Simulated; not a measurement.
# Magnetic state of LiMnO2 from several starts, part 2 of 2

A self-consistent run ends on one state, which hangs on the start. Several orders of LiMnO2 are therefore started and their energies compared.

Plane-wave spin-polarised DFT; first run at LDA with U = 5.2 eV on Mn d; each input names its own settings.

So far, largest site moment (μB): step 2 (run 1 (ferro ++)) 3.56; step 3 (start 2: antiferro +−) 3.53; step 4 (order 3, typed as antiferro q=(0,1/2,0) +−+−) 3.48.

## 5. Start 4: antiferro q=(1/2,1/2,1/2) +−+−

Level of this step: LDA with U = 5.2 eV on Mn d; plane-wave spin-polarised DFT, collinear, default PAW files, self-consistent single point.

A self-consistent run from these starting moments shows which magnetic state they lead to.

To compare like with like, the orbital state of the lowest run so far is carried over.

This order needs a doubled cell of 16 atoms.

This run holds the same structure in another cell (a 5.117 → 10.235 Å, b 10.235 → 8.448 Å, c 5.117 → 4.086 Å, α 132.9 → 90.0°, β 132.9 → 66.5°, γ 68.7 → 34.4°).

File input.yaml:

```yaml
crystal:
  lattice:
    - [-4.0855298786, 4.0855298786, 8.4481345332]
    - [0.0, 0.0, 8.4481345332]
    - [0.0, 4.0855298786, 0.0]
  atoms:
    - { symbol: Li, position: [0.499999995, 0.75084444, 0.5] }
    - { symbol: Li, position: [0.999999995, 0.75084444, 0.5] }
    - { symbol: Li, position: [0.0, 0.50084443, 0.0] }
    - { symbol: Li, position: [0.5, 0.50084443, 0.0] }
    - { symbol: Mn, position: [0.0, 0.2501228, 0.5], spin: 4.5 }
    - { symbol: Mn, position: [0.5, 0.2501228, 0.5], spin: -4.5 }
    - { symbol: Mn, position: [0.0, 0.0001228, 0.0], spin: 4.5 }
    - { symbol: Mn, position: [0.5, 0.0001228, 0.0], spin: -4.5 }
    - { symbol: O, position: [0.0, 0.23271504, 0.0] }
    - { symbol: O, position: [0.5, 0.23271504, 0.0] }
    - { symbol: O, position: [0.0, 0.76736596, 0.0] }
    - { symbol: O, position: [0.5, 0.76736596, 0.0] }
    - { symbol: O, position: [0.0, 0.01736595, 0.5] }
    - { symbol: O, position: [0.5, 0.01736595, 0.5] }
    - { symbol: O, position: [0.0, 0.48271504, 0.5] }
    - { symbol: O, position: [0.5, 0.48271504, 0.5] }
magnetization:
  spin_polarized: true
kpoints:
  mp_grid: { grid: [5, 10, 10] }
hamiltonian:
  xc: lda
  hubbard:
    occupation_matrices:
      a2_more:
        matrix:
          - [0.7419, 0.0, 0.0, 0.0, 0.0]
          - [0.0, 0.9969, 0.0, 0.0, 0.0]
          - [0.0, 0.0, 0.9969, 0.0, 0.0]
          - [0.0, 0.0, 0.0, 0.8873, 0.0]
          - [0.0, 0.0, 0.0, 0.0, 0.998]
      a2_less:
        matrix:
          - [0.2096, 0.0, 0.0, 0.0, 0.0]
          - [0.0, 0.067, 0.0, 0.0, 0.0]
          - [0.0, 0.0, 0.067, 0.0, 0.0]
          - [0.0, 0.0, 0.0, 0.1602, 0.0]
          - [0.0, 0.0, 0.0, 0.0, 0.0611]
      a3_more:
        matrix:
          - [0.7419, 0.0, 0.0, 0.0, 0.0]
          - [0.0, 0.9969, 0.0, 0.0, 0.0]
          - [0.0, 0.0, 0.9969, 0.0, 0.0]
          - [0.0, 0.0, 0.0, 0.8873, 0.0]
          - [0.0, 0.0, 0.0, 0.0, 0.998]
      a3_less:
        matrix:
          - [0.2096, 0.0, 0.0, 0.0, 0.0]
          - [0.0, 0.067, 0.0, 0.0, 0.0]
          - [0.0, 0.0, 0.067, 0.0, 0.0]
          - [0.0, 0.0, 0.0, 0.1602, 0.0]
          - [0.0, 0.0, 0.0, 0.0, 0.0611]
    sites:
      - { site: 4, l: d, u_eff: 5.2, starting_ns: [{ spin: up, occupation_matrix: a2_more }, { spin: down, occupation_matrix: a2_less }] }
      - { site: 5, l: d, u_eff: 5.2, starting_ns: [{ spin: up, occupation_matrix: a2_less }, { spin: down, occupation_matrix: a2_more }] }
      - { site: 6, l: d, u_eff: 5.2, starting_ns: [{ spin: up, occupation_matrix: a3_more }, { spin: down, occupation_matrix: a3_less }] }
      - { site: 7, l: d, u_eff: 5.2, starting_ns: [{ spin: up, occupation_matrix: a3_less }, { spin: down, occupation_matrix: a3_more }] }
    projectors: ortho-atomic
scf:
  occupations: { method: fermi_dirac, width: 0.1 }
  lower_state_search: "off"
checkpoint:
  write: ground.run
  compress: false
  write_wavefunctions: false
  write_every: 100000
```

Command:

```sh
$ dft run input.yaml --threads 4 --pin off --max-ram 8192MiB --backend cpu --events-out ev --progress --plain --runs-dir out
```

Numbers of over 12 decimals in the logs are rounded to 6 here.

What it wrote:

```text
[...]
Free energy (F): -20613.247069 eV
[...]
Internal energy: -20613.173998 eV  (E = F + TS)
E sigma→0 (E₀):  -20613.210534 eV
Entropy (-TS):   -0.073071 eV (-4.567 meV/atom)
Fermi energy:    9.969017 eV
[...]
--- Specified on-site occupations, and those of the state reported ---
  electrons in the specified blocks: 20.7436 specified, 20.7569 found
[...]
Occupation matrices written to <dir>
[key lines of the parts left out:]
SCF converged after 15 iterations
Magnetization: 0.0000 μB (60.0000 up, 60.0000 down)
```

The job ended after 75 s (4 threads of Arm Neoverse V1, shared host; peak memory 1.9 GiB).

The run ends antiferromagnetic, with moments up to 3.54 μB, 2.61 meV an atom above the first run in free energy.

## 6. Run 5 (antiferro q=(0,0,1/2) +−+−)

A self-consistent run from these starting moments shows which magnetic state they lead to.

The shells start from the occupation matrices of the lowest run so far, in the hope that the orders share one orbital state.

This order needs a doubled cell of 16 atoms.

This run holds the same structure in another cell (a 10.235 → 5.117 Å, b 8.448 → 5.117 Å, c 4.086 → 10.235 Å, α 90.0 → 132.9°, β 66.5 → 132.9°, γ 34.4 → 68.7°).

input.yaml, the sections that differ from step 5:

```yaml
crystal:
  lattice:
    - [-2.0427649393, 2.0427649393, 4.2240672666]
    - [2.0427649393, -2.0427649393, 4.2240672666]
    - [4.0855298786, 4.0855298786, -8.4481345332]
  atoms:
    - { symbol: Li, position: [0.25084443, 0.75084444, 0.25] }
    - { symbol: Li, position: [0.25084443, 0.75084444, 0.75] }
    - { symbol: Li, position: [0.50084443, 0.50084443, 0.0] }
    - { symbol: Li, position: [0.50084443, 0.50084443, 0.5] }
    - { symbol: Mn, position: [0.7501228, 0.2501228, 0.25], spin: 4.5 }
    - { symbol: Mn, position: [0.7501228, 0.2501228, 0.75], spin: -4.5 }
    - { symbol: Mn, position: [0.0001228, 0.0001228, 0.0], spin: 4.5 }
    - { symbol: Mn, position: [0.0001228, 0.0001228, 0.5], spin: -4.5 }
    - { symbol: O, position: [0.23271504, 0.23271504, 0.0] }
    - { symbol: O, position: [0.23271504, 0.23271504, 0.5] }
    - { symbol: O, position: [0.76736596, 0.76736596, 0.0] }
    - { symbol: O, position: [0.76736596, 0.76736596, 0.5] }
    - { symbol: O, position: [0.51736595, 0.01736595, 0.25] }
    - { symbol: O, position: [0.51736595, 0.01736595, 0.75] }
    - { symbol: O, position: [0.98271504, 0.48271504, 0.25] }
    - { symbol: O, position: [0.98271504, 0.48271504, 0.75] }
kpoints:
  mp_grid: { grid: [10, 10, 5] }
# magnetization, hamiltonian, scf, checkpoint: as in step 5
```

What it wrote:

```text
[...]
Crystal: 16 atoms, lattice volume = 141.012 Å³
Basis set: ecut = 420 eV, 2761 PW (Γ)
Bands: 85, of which v1, the nominal top of the filled ones, is band 60 counted from 1 (59 counted from 0)
Symmetry: 2 space group operations
[...]
k-points: 156 of 500 (time reversal used)
[...]
Starting moments: Σ|m| = 18 μB on 4 of 16 sites
[...]
Free energy (F): -20612.413986 eV
[...]
Internal energy: -20612.394023 eV  (E = F + TS)
E sigma→0 (E₀):  -20612.404005 eV
Entropy (-TS):   -0.019962 eV (-1.248 meV/atom)
Fermi energy:    9.824231 eV
[...]
--- Specified on-site occupations, and those of the state reported ---
  electrons in the specified blocks: 20.7436 specified, 20.6868 found
[...]
Occupation matrices written to <dir>
[key lines of the parts left out:]
SCF converged after 13 iterations
Magnetization: 0.0000 μB (60.0000 up, 60.0000 down)
```

It took 76 s on 4 threads; peak memory 2.6 GiB.

The run ends antiferromagnetic, with moments up to 3.40 μB, 54.7 meV an atom above the first run in free energy.

## 7. Run 6 (antiferro q=(0,1/2,0) +−−+)

The shells start from the occupation matrices of the lowest run so far, in the hope that the orders share one orbital state.

This order needs a doubled cell of 16 atoms.

File input.yaml:

```yaml
crystal:
  lattice:
    - [-2.0427649393, 2.0427649393, 4.2240672666]
    - [4.0855298786, -4.0855298786, 8.4481345332]
    - [2.0427649393, 2.0427649393, -4.2240672666]
  atoms:
    - { symbol: Li, position: [0.25084443, 0.37542222, 0.5] }
    - { symbol: Li, position: [0.25084443, 0.87542222, 0.5] }
    - { symbol: Li, position: [0.50084443, 0.250422215, 0.0] }
    - { symbol: Li, position: [0.50084443, 0.750422215, 0.0] }
    - { symbol: Mn, position: [0.7501228, 0.1250614, 0.5], spin: 4.5 }
    - { symbol: Mn, position: [0.7501228, 0.6250614, 0.5], spin: -4.5 }
    - { symbol: Mn, position: [0.0001228, 6.14e-05, 0.0], spin: -4.5 }
    - { symbol: Mn, position: [0.0001228, 0.5000614, 0.0], spin: 4.5 }
    - { symbol: O, position: [0.23271504, 0.11635752, 0.0] }
    - { symbol: O, position: [0.23271504, 0.61635752, 0.0] }
    - { symbol: O, position: [0.76736596, 0.38368298, 0.0] }
    - { symbol: O, position: [0.76736596, 0.88368298, 0.0] }
    - { symbol: O, position: [0.51736595, 0.008682975, 0.5] }
    - { symbol: O, position: [0.51736595, 0.508682975, 0.5] }
    - { symbol: O, position: [0.98271504, 0.24135752, 0.5] }
    - { symbol: O, position: [0.98271504, 0.74135752, 0.5] }
magnetization:
  spin_polarized: true
kpoints:
  mp_grid: { grid: [10, 5, 10] }
hamiltonian:
  xc: lda
  hubbard:
    occupation_matrices:
      a2_more:
        matrix:
          - [0.7419, 0.0, 0.0, 0.0, 0.0]
          - [0.0, 0.9969, 0.0, 0.0, 0.0]
          - [0.0, 0.0, 0.9969, 0.0, 0.0]
          - [0.0, 0.0, 0.0, 0.8873, 0.0]
          - [0.0, 0.0, 0.0, 0.0, 0.998]
      a2_less:
        matrix:
          - [0.2096, 0.0, 0.0, 0.0, 0.0]
          - [0.0, 0.067, 0.0, 0.0, 0.0]
          - [0.0, 0.0, 0.067, 0.0, 0.0]
          - [0.0, 0.0, 0.0, 0.1602, 0.0]
          - [0.0, 0.0, 0.0, 0.0, 0.0611]
      a3_more:
        matrix:
          - [0.7419, 0.0, 0.0, 0.0, 0.0]
          - [0.0, 0.9969, 0.0, 0.0, 0.0]
          - [0.0, 0.0, 0.9969, 0.0, 0.0]
          - [0.0, 0.0, 0.0, 0.8873, 0.0]
          - [0.0, 0.0, 0.0, 0.0, 0.998]
      a3_less:
        matrix:
          - [0.2096, 0.0, 0.0, 0.0, 0.0]
          - [0.0, 0.067, 0.0, 0.0, 0.0]
          - [0.0, 0.0, 0.067, 0.0, 0.0]
          - [0.0, 0.0, 0.0, 0.1602, 0.0]
          - [0.0, 0.0, 0.0, 0.0, 0.0611]
    sites:
      - { site: 4, l: d, u_eff: 5.2, starting_ns: [{ spin: up, occupation_matrix: a2_more }, { spin: down, occupation_matrix: a2_less }] }
      - { site: 5, l: d, u_eff: 5.2, starting_ns: [{ spin: up, occupation_matrix: a2_less }, { spin: down, occupation_matrix: a2_more }] }
      - { site: 6, l: d, u_eff: 5.2, starting_ns: [{ spin: up, occupation_matrix: a3_less }, { spin: down, occupation_matrix: a3_more }] }
      - { site: 7, l: d, u_eff: 5.2, starting_ns: [{ spin: up, occupation_matrix: a3_more }, { spin: down, occupation_matrix: a3_less }] }
    projectors: ortho-atomic
scf:
  occupations: { method: fermi_dirac, width: 0.1 }
  lower_state_search: "off"
checkpoint:
  write: ground.run
  compress: false
  write_wavefunctions: false
  write_every: 100000
```

What it wrote:

```text
[...]
Crystal: 16 atoms, lattice volume = 141.012 Å³
Basis set: ecut = 420 eV, 2735 PW (Γ)
Bands: 85, of which v1, the nominal top of the filled ones, is band 60 counted from 1 (59 counted from 0)
Symmetry: 2 space group operations
[...]
k-points: 141 of 500 (time reversal used)
[...]
Starting moments: Σ|m| = 18 μB on 4 of 16 sites
[...]
Free energy (F): -20612.686298 eV
[...]
Internal energy: -20612.598358 eV  (E = F + TS)
E sigma→0 (E₀):  -20612.642328 eV
Entropy (-TS):   -0.087940 eV (-5.496 meV/atom)
Fermi energy:    9.865949 eV
[...]
--- Specified on-site occupations, and those of the state reported ---
  electrons in the specified blocks: 20.7436 specified, 20.7351 found
[...]
Occupation matrices written to <dir>
[key lines of the parts left out:]
SCF converged after 15 iterations
Magnetization: 0.0000 μB (60.0000 up, 60.0000 down)
```

Elapsed: 80 s, on 4 threads; peak memory 2.4 GiB; 5.3 min of CPU time.

The run ends antiferromagnetic, with moments up to 3.46 μB, 37.7 meV an atom above the first run in free energy.

## 8. Energies of the orders

Lowest of the starts tried; no proof of the ground state. Ranking, by row:

```csv
typed order,final state,order kept,energy over the lowest (meV an atom),energy (meV a magnetic atom),largest moment (μB),net moment (μB a cell),atoms
ferro ++,ferromagnetic,yes,0,0,3.558,8,8
"antiferro q=(1/2,1/2,1/2) +-+-",antiferromagnetic,yes,2.613,10.45,3.543,0,16
antiferro +-,antiferromagnetic,yes,4.283,17.13,3.529,0,8
"antiferro q=(0,1/2,0) +--+",antiferromagnetic,yes,37.66,150.6,3.462,0,16
"antiferro q=(0,1/2,0) +-+-",antiferromagnetic,yes,41.62,166.5,3.481,0,16
"antiferro q=(0,0,1/2) +-+-",antiferromagnetic,yes,54.68,218.7,3.397,0,16
```

## 9. Check by the couplings

Couplings from a run on the lowest state (constrained moments), the nearest shells, then any above a tenth of the largest J:

```csv
pair,distance (Å),mean J (meV),range within the shell (meV)
Mn–Mn,2.94,1.19,0
Mn–Mn,4.09,26.0,0.028
Mn–Mn,5.03,0.189,0
Mn–Mn,5.12,0.209,0
Mn–Mn,5.78,-0.0219,0
Mn–Mn,6.48,-0.0014,0
Mn–Mn,6.66,0.222,0
Mn–Mn,7.66,0.0179,0
```

With E = −Σ J e·e over ordered pairs, summed pair by pair out to 11.56 Å, the orders cost (meV a magnetic atom):

```csv
typed order,self-consistent,from the couplings
ferro ++,0.0,0.0
"antiferro q=(1/2,1/2,1/2) +-+-",10.5,11.1
antiferro +-,17.1,15.5
"antiferro q=(0,1/2,0) +--+",150.6,114.9
"antiferro q=(0,1/2,0) +-+-",166.5,112.3
"antiferro q=(0,0,1/2) +-+-",218.7,217.8
```

## 10. Results

| Item | Value |
| --- | --- |
| lowest state found | ferromagnetic (typed ferro ++) |
| largest site moment in that state | 3.56 μB |
| net moment a cell in that state | 8 μB |
| next state | antiferromagnetic, 10.5 meV a magnetic atom higher |

What this shows: Of the runs that finished, the ferromagnetic state from the start «ferro ++» lies lowest, with moments up to 3.56 μB, 10 meV a magnetic atom below the next, an antiferromagnetic state. The moments on Mn change by no more than 5 % between the orders, so they keep their size. The couplings rank the orders otherwise than the self-consistent runs; why was not tested.

**Limits.** Only free energies at a smearing of 0.1 eV are compared; with states at the Fermi level the differences shift at zero width. Only 6 distinct end states were reached, which is no proof of the ground state: further patterns and wavevectors are not in the ranking. The cell is a computed entry of a database, at its computed volume; whether it is the phase that this substance takes at low temperature was not checked, so the results belong to this structure alone. This state has no gap, for one spin at least. Whether the real crystal is a metal was not checked: correlation or a distortion that this level or cell lacks can open a gap in such compounds, and a U can create order in a metal.

[Logs and program files are shortened in this print: banners, set-up blocks, solver, clock and traceback lines can be left out without a mark of their own.]

[Logs are printed without paths, hosts, clocks, repeated set-up lines and the standing remarks that a program may print on its own settings, such as how far it seeks lower states.]

[Hosts, paths, dates, database ids (printed as entryN), source tags and the programs' standing remarks are cut or masked in the printed files.]

[Where a cell is said to come from a database of computed structures, the database is the Materials Project.]
